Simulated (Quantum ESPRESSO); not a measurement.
# CaF2 (Fluorite): a mode Grüneisen parameter, worked out

Wanted: a fit of frequency against volume for CaF2 (Fluorite), tested on a run that is left out of it.

Method: DFT LDA, scalar-relativistic, plane waves, PseudoDojo norm-conserving pseudopotentials, in Quantum ESPRESSO 7.5.

## Step 1: The relaxed structure

The structure is cubic, space group Fm-3m (No. 225). The conventional cell has a = 5.320 Å, b = 5.320 Å, c = 5.320 Å, α = 90.00°, β = 90.00°, γ = 90.00°. Nearest to Ca lie 8 F at 2.30 Å. F has 4 Ca at 2.30 Å nearest. Farther neighbours and most contacts between anions are not listed.

This is the cell after its relaxation at this level of theory, not the database cell from which that began.

## Step 2: Runs at several volumes

The relaxed cell is scaled uniformly; in this structure symmetry fixes all atoms, so nothing has to be relaxed anew. Each volume gets a ground state and a response at Γ. The mode followed is the highest one without the macroscopic field, of symmetry T2g; longitudinal polar modes lie higher. Cutoff 92 Ry, k mesh 8×8×8.

From the response at V/V₀ = 0.94:

Output:

```text
[banners, grids, parts of the stress and lines that vanish by symmetry left out]
Program PHONON v.7.5
     Reading xml data from directory:

[...]
Exchange-correlation= PW
                           (   1   4   0   0   0   0   0)
[...]
kinetic-energy cut-off    =      92.0000  Ry
     charge density cut-off    =     368.0000  Ry
     convergence threshold     =      1.0E-18
[...]
Exchange-correlation= PW
                           (   1   4   0   0   0   0   0)
[...]
q = (   0.0000000   0.0000000   0.0000000 )
     49 Sym.Ops. (with q -> -q+G )
     G cutoff =  904.1999  (  28571 G-vectors)     FFT grid: ( 45, 45, 45)
     number of k points=    29
[...]
Mode symmetry, O_h (m-3m)  point group:
[...]
Dielectric constant
[...]
End of electric fields calculation
          Dielectric constant in cartesian axis
          (       2.409203507       0.000000000       0.000000000 )
          (       0.000000000       2.409203507      -0.000000000 )
          (       0.000000000      -0.000000000       2.409203507 )
          Effective charges (d Force / dE) in cartesian axis without acoustic sum rule applied (asr)
           atom    1  Ca    Mean Z*:        2.40034
      Ex  (        2.40034        0.00000        0.00000 )
      Ey  (        0.00000        2.40034       -0.00000 )
      Ez  (        0.00000       -0.00000        2.40034 )
           atom    2  F     Mean Z*:       -1.20005
      Ex  (       -1.20005       -0.00000       -0.00000 )
      Ey  (       -0.00000       -1.20005        0.00000 )
      Ez  (        0.00000        0.00000       -1.20005 )
           atom    3  F     Mean Z*:       -1.20005
      Ex  (       -1.20005       -0.00000       -0.00000 )
      Ey  (       -0.00000       -1.20005        0.00000 )
      Ez  (       -0.00000        0.00000       -1.20005 )
          Effective charges Sum: Mean:        0.00024
[...]
Effective charges (d Force / dE) in cartesian axis with asr applied:
           atom    1  Ca    Mean Z*:        2.40026
[...]
atom    2  F     Mean Z*:       -1.20013
[...]
atom    3  F     Mean Z*:       -1.20013
[...]
Representation #   1 modes #   1   2   3
[...]
End of self-consistent calculation
     Convergence has been achieved
     Representation #   2 modes #   4   5   6
[...]
End of self-consistent calculation
     Convergence has been achieved
     Representation #   3 modes #   7   8   9
[...]
End of self-consistent calculation
     Convergence has been achieved
[...]
Dielectric constant in cartesian axis
          (       2.409203507       0.000000000       0.000000000 )
          (       0.000000000       2.409203507      -0.000000000 )
          (       0.000000000      -0.000000000       2.409203507 )
          Effective charges (d Force / dE) in cartesian axis without acoustic sum rule applied (asr)
           atom    1  Ca    Mean Z*:        2.40034
      Ex  (        2.40034        0.00000        0.00000 )
      Ey  (        0.00000        2.40034       -0.00000 )
      Ez  (        0.00000       -0.00000        2.40034 )
           atom    2  F     Mean Z*:       -1.20005
      Ex  (       -1.20005       -0.00000       -0.00000 )
      Ey  (       -0.00000       -1.20005        0.00000 )
      Ez  (        0.00000        0.00000       -1.20005 )
           atom    3  F     Mean Z*:       -1.20005
      Ex  (       -1.20005       -0.00000       -0.00000 )
      Ey  (       -0.00000       -1.20005        0.00000 )
      Ez  (       -0.00000        0.00000       -1.20005 )
          Effective charges Sum: Mean:        0.00024
[...]
Effective charges (d Force / dE) in cartesian axis with asr applied:
           atom    1  Ca    Mean Z*:        2.40026
[...]
atom    2  F     Mean Z*:       -1.20013
[...]
atom    3  F     Mean Z*:       -1.20013
[...]
q = (    0.000000000   0.000000000   0.000000000 )
[...]
freq (    1) =      -0.081299 [THz] =      -2.711833 [cm-1]
     freq (    2) =      -0.081299 [THz] =      -2.711833 [cm-1]
     freq (    3) =      -0.081299 [THz] =      -2.711833 [cm-1]
     freq (    4) =       9.705445 [THz] =     323.738800 [cm-1]
     freq (    5) =       9.705445 [THz] =     323.738800 [cm-1]
     freq (    6) =       9.705445 [THz] =     323.738800 [cm-1]
     freq (    7) =      11.250219 [THz] =     375.266927 [cm-1]
     freq (    8) =      11.250219 [THz] =     375.266927 [cm-1]
     freq (    9) =      11.250219 [THz] =     375.266927 [cm-1]
[...]
Mode symmetry, O_h (m-3m)  point group:
     freq (   1-   3) =         -2.7  [cm-1]   --> T_1u G_15  G_4- I
     freq (   4-   6) =        323.7  [cm-1]   --> T_1u G_15  G_4- I
     freq (   7-   9) =        375.3  [cm-1]   --> T_2g G_25' G_5+ R

   JOB DONE.
```

One volume, V/V₀ = 1, is held back as a test.

```
V/V₀  volume (Å³/atom)  pressure (GPa)   ω (cm⁻¹)
0.94            11.797            7.24     375.27
0.97            12.174            3.31     356.86
   1            12.550           -0.01  held back
1.03            12.927           -2.82     323.36
1.06            13.303           -5.20     308.13
```

## Step 3: The fit

The mode Grüneisen parameter is γ = −d ln ω / d ln V.

```
ln(V/V₀)    ln ω
 -0.0619  5.9276
 -0.0305  5.8773
  0.0296  5.7788
  0.0583  5.7305
```

A straight line through these points has the slope -1.641, so γ = 1.64; at V/V₀ = 1 it predicts ω = exp(5.8267 + 0.0000) = 339.24 cm⁻¹.

A parabola of pressure against ln V through V/V₀ = 0.97, 1 and 1.03 gives the bulk modulus B = −dP/d ln V = 102 GPa at V₀. With ω₀ from the fitted line the pressure coefficient follows as dω/dP = γ ω₀ / B = 1.64 × 339.2 / 102 = 5.46 cm⁻¹/GPa.

## Step 4: The run that was held back

Output:

```text
[banners, grids, parts of the stress and lines that vanish by symmetry left out]
[banner, memory and clock lines left out]
Program PHONON v.7.5

[...]
Exchange-correlation= PW
                           (   1   4   0   0   0   0   0)
[...]
kinetic-energy cut-off    =      92.0000  Ry
     charge density cut-off    =     368.0000  Ry
     convergence threshold     =      1.0E-18
[...]
Exchange-correlation= PW
                           (   1   4   0   0   0   0   0)
[...]
q = (   0.0000000   0.0000000   0.0000000 )
     49 Sym.Ops. (with q -> -q+G )
     G cutoff =  942.2784  (  30395 G-vectors)     FFT grid: ( 45, 45, 45)
     number of k points=    29
[...]
Mode symmetry, O_h (m-3m)  point group:
[...]
Dielectric constant
[...]
End of electric fields calculation
          Dielectric constant in cartesian axis
          (       2.364580814       0.000000000      -0.000000000 )
          (       0.000000000       2.364580814       0.000000000 )
          (      -0.000000000       0.000000000       2.364580814 )
          Effective charges (d Force / dE) in cartesian axis without acoustic sum rule applied (asr)
           atom    1  Ca    Mean Z*:        2.38216
      Ex  (        2.38216        0.00000        0.00000 )
      Ey  (       -0.00000        2.38216       -0.00000 )
      Ez  (        0.00000       -0.00000        2.38216 )
           atom    2  F     Mean Z*:       -1.19095
      Ex  (       -1.19095        0.00000        0.00000 )
      Ey  (        0.00000       -1.19095        0.00000 )
      Ez  (        0.00000        0.00000       -1.19095 )
[...]
(      -0.000000000       0.000000000       2.364580814 )
          Effective charges (d Force / dE) in cartesian axis without acoustic sum rule applied (asr)
           atom    1  Ca    Mean Z*:        2.38216
      Ex  (        2.38216        0.00000        0.00000 )
      Ey  (       -0.00000        2.38216       -0.00000 )
      Ez  (        0.00000       -0.00000        2.38216 )
           atom    2  F     Mean Z*:       -1.19095
      Ex  (       -1.19095        0.00000        0.00000 )
      Ey  (        0.00000       -1.19095        0.00000 )
      Ez  (        0.00000        0.00000       -1.19095 )
           atom    3  F     Mean Z*:       -1.19095
      Ex  (       -1.19095        0.00000       -0.00000 )
      Ey  (        0.00000       -1.19095       -0.00000 )
      Ez  (       -0.00000        0.00000       -1.19095 )
          Effective charges Sum: Mean:        0.00025
[...]
Effective charges (d Force / dE) in cartesian axis with asr applied:
           atom    1  Ca    Mean Z*:        2.38207
[...]
atom    2  F     Mean Z*:       -1.19104
[...]
atom    3  F     Mean Z*:       -1.19104
[...]
q = (    0.000000000   0.000000000   0.000000000 )
[...]
freq (    1) =      -0.079744 [THz] =      -2.659982 [cm-1]
     freq (    2) =      -0.079744 [THz] =      -2.659982 [cm-1]
     freq (    3) =      -0.079744 [THz] =      -2.659982 [cm-1]
     freq (    4) =       8.358729 [THz] =     278.817186 [cm-1]
     freq (    5) =       8.358729 [THz] =     278.817186 [cm-1]
     freq (    6) =       8.358729 [THz] =     278.817186 [cm-1]
     freq (    7) =      10.180076 [THz] =     339.570799 [cm-1]
     freq (    8) =      10.180076 [THz] =     339.570799 [cm-1]
     freq (    9) =      10.180076 [THz] =     339.570799 [cm-1]
[...]
Mode symmetry, O_h (m-3m)  point group:
     freq (   1-   3) =         -2.7  [cm-1]   --> T_1u G_15  G_4- I
     freq (   4-   6) =        278.8  [cm-1]   --> T_1u G_15  G_4- I
     freq (   7-   9) =        339.6  [cm-1]   --> T_2g G_25' G_5+ R
```

It gives 339.57 cm⁻¹ against the predicted 339.24 cm⁻¹, a miss of 0.3 cm⁻¹.

## Step 5: Summary of results

| Quantity | Value |
| --- | --- |
| mode Grüneisen parameter | 1.641 |
| bulk modulus | 102 GPa |
| pressure coefficient | 5.46 cm⁻¹/GPa |

What this shows: The highest optical mode of CaF2 (Fluorite) without the LO-TO term stiffens by 5.46 cm⁻¹ a GPa near the relaxed volume, with γ = 1.64. The power law meets all 5 runs within 0.10 %; between neighbouring volumes γ runs from 1.60 to 1.68. Such a coefficient turns a measured shift of this mode into a hydrostatic stress; uniaxial or biaxial stress splits the mode and needs deformation potentials. These are harmonic values at zero temperature for the structure held cubic, which a run at Γ can't show to be stable; the bulk modulus rests on three points.

Measured cost of this study's runs, whether or not they are used above (LDA, CaF2, 3 atoms, k-mesh 8×8×8, cutoff 92 Ry), all on 4 MPI ranks of Arm Neoverse V1, shared host:

| program | run | runs | wall time |
| --- | --- | --- | --- |
| Quantum ESPRESSO's pw.x | SCF | 5 | 12 to 14 s each |
| Quantum ESPRESSO's ph.x | phonons by linear response | 5 | 4.3 to 4.4 min each |

Each time is that of one step. Some steps read the files of earlier runs, which need not all be listed here.

[Host names and launcher messages were left out of these logs when they were recorded.]

[Logs are printed without paths, hosts, clocks, repeated set-up lines and the standing remarks that a program may print on its own settings, such as how far it seeks lower states.]

[Hosts, paths, dates, database ids (printed as entryN), source tags and the programs' standing remarks are cut or masked in the printed files.]
